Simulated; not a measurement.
Records of electronic-structure calculations.

```
! title: AlAs (F-43m): from the cell to its phonons
! method: DFT PBE, scalar-relativistic, plane waves, PAW
! program: unnamed code
! settings of one run: cutoff 420 eV, 8×8×8 k-mesh, fixed occupations
! cost: 3 runs, 8.7 s in all on 4 threads of AMD EPYC 9R45, shared host (the runs of this entry)
! notes: The program’s warnings: field response mesh resolution. With the field response the log warns that the k mesh is coarse for the force constants too, so the frequencies may not be converged. With the macroscopic field of the longitudinal modes the top of the zone-centre spectrum lies at 381 cm⁻¹, against 346 cm⁻¹ without it. These are harmonic frequencies at zero temperature: anharmonic shifts, linewidths and thermal expansion are left out.
! space group after relaxation (within 0.01 Å): F-43m
! volume per atom: 23.5 Å³
! gap on the k-mesh: 1.50 eV
! highest optical mode at the zone centre (no LO-TO term): 346 cm⁻¹
! top of the zone-centre spectrum with the field: 381 cm⁻¹
! lowest optical zone-centre mode: 346 cm⁻¹
! mean high-frequency dielectric constant: 9.50
! mean static dielectric constant: 11.6
! largest Born charge (third of the trace): 2.16 e
! imaginary modes at Γ (the only wavevector solved): none
CELL_PARAMETERS angstrom
0.00000 2.86417 2.86417
2.86417 0.00000 2.86417
2.86417 2.86417 0.00000
ATOMIC_POSITIONS crystal
Al 0.00000 0.00000 0.00000
As 0.25000 0.25000 0.25000
```

[Logs are printed without paths, hosts, clocks, repeated set-up lines and the standing remarks that a program may print on its own settings, such as how far it seeks lower states.]

[Hosts, paths, dates, database ids (printed as entryN), source tags and the programs' standing remarks are cut or masked in the printed files.]
